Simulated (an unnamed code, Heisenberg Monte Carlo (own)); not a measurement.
## Cr2O3 (Eskolaite): the spin model worked by hand

Task: from a short table of exchange couplings for Cr2O3 (Eskolaite), derive the molecular field and what follows from it.

Program: the unnamed code. Level of theory: PBEsol with U = 3.5 eV on Cr d; plane-wave spin-polarised DFT, collinear, default PAW files, exchange couplings from one run's states. Results are calculated unless marked as measured.

Experimental background.

For Cr2O3 (single crystal grown by laser diode heated floating zone), “Light-induced electronic polarization in antiferromagnetic Cr2O3” (2023, arxiv:2307.11956) quotes earlier work: ordering temperature (Neel temperature, above which electric dipole SHG vanishes) about 307 K [known transition temperature quoted without a source and used to estimate pump heating …].

In doubt: warnings of the run leave room for a lower electronic state (unnamed code), so energies may not be the lowest and differences between runs may mislead; couplings from runs with rigid moments are approximate, which bears on exchange couplings and what follows from them.

### 1. Starting point

Symmetry: R-3c, No. 167, trigonal system. The conventional cell has a = 4.957 Å, b = 4.957 Å, c = 13.592 Å, α = 90.00°, β = 90.00°, γ = 120.00°. Nearest to Cr lie 6 O at 1.96 to 2.01 Å. Nearest to O lie 4 Cr at 1.96 to 2.01 Å. Farther neighbours and most contacts between anions are not listed.

### 2. Given

The input, input.yaml:

```yaml
crystal:
  lattice:
    - [2.4785, 1.4309626422, 4.5307666667]
    - [-2.4785, 1.4309626422, 4.5307666667]
    - [0.0, -2.8619252844, 4.5307666667]
  atoms:
    - { symbol: Cr, position: [0.34748, 0.34748, 0.34748], spin: 2.4 }
    - { symbol: Cr, position: [0.15252, 0.15252, 0.15252], spin: -2.4 }
    - { symbol: Cr, position: [0.65252, 0.65252, 0.65252], spin: -2.4 }
    - { symbol: Cr, position: [0.84748, 0.84748, 0.84748], spin: 2.4 }
    - { symbol: O, position: [0.5558, 0.9442, 0.25] }
    - { symbol: O, position: [0.25, 0.5558, 0.9442] }
    - { symbol: O, position: [0.9442, 0.25, 0.5558] }
    - { symbol: O, position: [0.4442, 0.0558, 0.75] }
    - { symbol: O, position: [0.75, 0.4442, 0.0558] }
    - { symbol: O, position: [0.0558, 0.75, 0.4442] }
magnetization:
  spin_polarized: true
kpoints:
  mp_grid: { grid: [8, 8, 8] }
  band_path:
    path:
      - [0.0, 0.0, 0.0]
      - [-0.5, -0.5, -0.5]
      - [-0.5, -0.2331667117, -0.7668332883]
      - [-0.2331667117, 0.2331667117, -0.5]
      - [0.0, 0.0, -0.5]
      - [0.0, 0.0, 0.0]
      - [0.0, 0.3665833558, -0.3665833558]
    npoints: 11
hamiltonian:
  xc: pbesol
  hubbard:
    sites: [{ species: Cr, l: d, u_eff: 3.5, starting_ns: occupation_matrices }]
    projectors: ortho-atomic
scf:
  occupations: { method: fermi_dirac, width: 0.05 }
  lower_state_search: "off"
output:
  write_bands: true
  eigenstates:
    nscf_kmesh: { grid: [8, 8, 8] }
    top_band: c92
    exchange_couplings: { magnetic: [{ species: Cr }] }
checkpoint:
  read: ground.run
```

Command:

```bash
dft run input.yaml --threads 8 --pin off --max-ram 15360MiB --backend cpu --events-out ev --progress --plain --runs-dir out
```

Numbers of over 12 decimals in the logs are rounded to 6 here.

The program printed:

```text
[...]
k-point 1 ↑: bands = [... 42 lower, 10.3794, 10.8633, 10.9468, 11.0297, 14.1887, 14.2537, 15.3895, 15.4226, ... 11 higher]
  k-point 2 ↑: bands = [... 42 lower, 10.3465, 10.7616, 10.9865, 11.1320, 14.2264, 14.4188, 15.2810, 15.3112, ... 11 higher]
  k-point 64 ↓: bands = [... 42 lower, 10.6437, 10.6437, 10.6437, 10.6437, 14.5973, 14.5973, 14.5973, 14.5973, ... 11 higher]
Occupation matrices written to <dir>
[key lines of the parts left out:]
SCF converged after 12 iterations
Magnetization: 0.0000 μB (46.0000 up, 46.0000 down)
Free energy (F): -16758.104302 eV
Fermi energy:    12.622320 eV
```

Elapsed: 32 min, on 8 threads of Arm Neoverse V1, shared host; peak memory 4 GiB.

This run about the antiferromagnetic state, at constrained moments, gave the couplings below. The convention is E = −Σ J_ij e_i·e_j over ordered pairs of unit vectors, so every pair counts twice and J > 0 favours parallel moments. The Cr atoms that carry the moments see the same couplings, so one of them stands for all; s is +1 for neighbours whose moment is parallel in this state and −1 for opposed ones.

```
distance (Å)  neighbours z   s  J (meV)
        2.65             1  -1    -5.83
        2.89             3  -1     -5.4
        3.42             3  -1     2.95
        3.65             6  +1     3.36
        4.15             1  -1    0.107
        4.96             6  +1  -0.0528
        5.36             6  +1   0.0733
        5.62             6  -1  -0.0215
        5.69             3  -1  -0.0791
        5.74             3  -1  -0.0172
        6.02             3  -1  -0.0273
        6.16             6  +1  0.00102
        6.46             3  -1   -0.387
        6.46             3  -1  -0.0232
```

Shells beyond 6.46 Å are left out: from this cut on the running sum stays, over the next shells, within 2.5 % of the sum out to 7.9 Å, so closeness to the program's value is partly built in; the exercise shows the formula.

### 3. Mean-field temperature

In mean field each spin sees h = 2 J₀ m along its own direction, with J₀ = Σ z s J (the 2 comes from counting each pair twice). For classical unit spins m = coth x − 1/x with x = h/k_BT, which is x/3 for small x, so order sets in at k_BT = 2 J₀/3.

| distance (Å) | z × s × J | term (meV) | running J₀ (meV) | 2 J₀/3k_B (K) |
| --- | --- | --- | --- | --- |
| 2.65 | 1 × (-1) × (-5.83) | 5.83 | 5.83 | 45.1 |
| 2.89 | 3 × (-1) × (-5.4) | 16.2 | 22.0 | 170 |
| 3.42 | 3 × (-1) × (2.95) | -8.85 | 13.2 | 102 |
| 3.65 | 6 × (+1) × (3.36) | 20.2 | 33.3 | 258 |
| 4.15 | 1 × (-1) × (0.107) | -0.107 | 33.2 | 257 |
| 4.96 | 6 × (+1) × (-0.0528) | -0.317 | 32.9 | 255 |
| 5.36 | 6 × (+1) × (0.0733) | 0.440 | 33.4 | 258 |
| 5.62 | 6 × (-1) × (-0.0215) | 0.129 | 33.5 | 259 |
| 5.69 | 3 × (-1) × (-0.0791) | 0.237 | 33.7 | 261 |
| 5.74 | 3 × (-1) × (-0.0172) | 0.0516 | 33.8 | 261 |
| 6.02 | 3 × (-1) × (-0.0273) | 0.0819 | 33.9 | 262 |
| 6.16 | 6 × (+1) × (0.00102) | 0.00612 | 33.9 | 262 |
| 6.46 | 3 × (-1) × (-0.387) | 1.16 | 35.0 | 271 |
| 6.46 | 3 × (-1) × (-0.0232) | 0.0696 | 35.1 | 271 |

With k_B = 0.08617 meV/K: T = 2 × 35.09 / (3 × 0.08617) = 271 K. The program, summing all shells, gives 270 K.

### 4. A check against total energies

The energy of a collinear order is −Σ z s J a spin, with the signs s of that order. Summed by program over every pair out to 7.9 Å, against the free energies of self-consistent runs at a smearing of 0.05 eV (meV a magnetic atom, above «antiferro +−−+»; q in fractions of the reciprocal vectors of the smallest cell):

| typed order | from the couplings | self-consistent | largest moment (μB) |
| --- | --- | --- | --- |
| antiferro ++−− | 34.7 | 33.5 | 2.40 |
| ferri +++− | 35.0 | 34.2 | 2.45 |
| ferro ++++ | 29.6 | 35.0 | 2.48 |
| antiferro +−+− | 75.6 | 71.7 | 2.38 |

### 5. What came out

| Quantity | Value |
| --- | --- |
| J₀ from the table | 35.1 meV |
| mean-field temperature by hand | 271 K |
| mean-field temperature of the program | 270 K |

The table gives J₀ = 35.1 meV and a mean-field temperature of 271 K, 0.47 % from the program's value. Summed by distance, the neighbours at 3.65 Å support the order most, with 20.2 meV. The negative terms, 3 of 14, work against the order and lower J₀ by 9.27 meV together. The couplings miss the energies of the other orders by up to 15 %; leaving out the last 1 Å of pairs moves the sums by up to 0.0259 meV. Fluctuations lower the estimate: 176 K by Tyablikov, 177 K by Monte Carlo (own code), smoothed heat-capacity peak and 195 K by its susceptibility peak, against 270 K in mean field. Possible causes of the miss against experiment: the U used is a customary value (see the range over U); classical spins order lower than quantum ones.

**Limits.** The temperatures are classical; the common factor (S+1)/S = 1.7 would raise each of them, so which level comes nearest to experiment can rest on a cancellation. On simple test lattices, Monte Carlo cells of this size put the heat-capacity peak about 5 % under the transition. In sibling runs with other settings (the kind of rotation, the Hubbard U and strain; 9 of 9 at rigid moments) the mean-field temperature, where this order stays the lowest by its couplings, runs from 199 to 365 K; it is not, or not firmly, in 2 (U = 5.25 eV on Cr d and isotropic strain +4 %). This exercise is set only for crystals whose listed pairs give the program's mean-field value within 4 %, so that agreement is no test of the method. Temperatures are for classical spins of fixed length. The cell is a database entry; whether it is the phase that this substance takes at low temperature was not checked, so the results belong to this structure alone. The program's own search for lower states was off in the run that this rests on.

Computed beside measured:

| quantity | measured | mean field, by hand | Tyablikov | Monte Carlo (own code), smoothed heat-capacity peak | its susceptibility peak |
| --- | --- | --- | --- | --- | --- |
| ordering temperature (K) | 307 | 271 (-11.6 %) | 176 (-42.6 %) | 177 (-42.5 %) | 195 (-36.6 %) |

Measured values from arxiv:2307.11956 (2023).

**Verdict.** For the ordering temperature, of the levels listed nearest comes mean field, by hand (-11.6 %) and farthest Tyablikov (-42.6 %). No cell relaxation is part of this session.

[Logs and program files are shortened in this print: banners, set-up blocks, solver, clock and traceback lines can be left out without a mark of their own.]

[Logs are printed without paths, hosts, clocks, repeated set-up lines and the standing remarks that a program may print on its own settings, such as how far it seeks lower states.]

[Hosts, paths, dates, database ids (printed as entryN), source tags and the programs' standing remarks are cut or masked in the printed files.]

[Where a cell is said to come from a database of computed structures, the database is the Materials Project.]
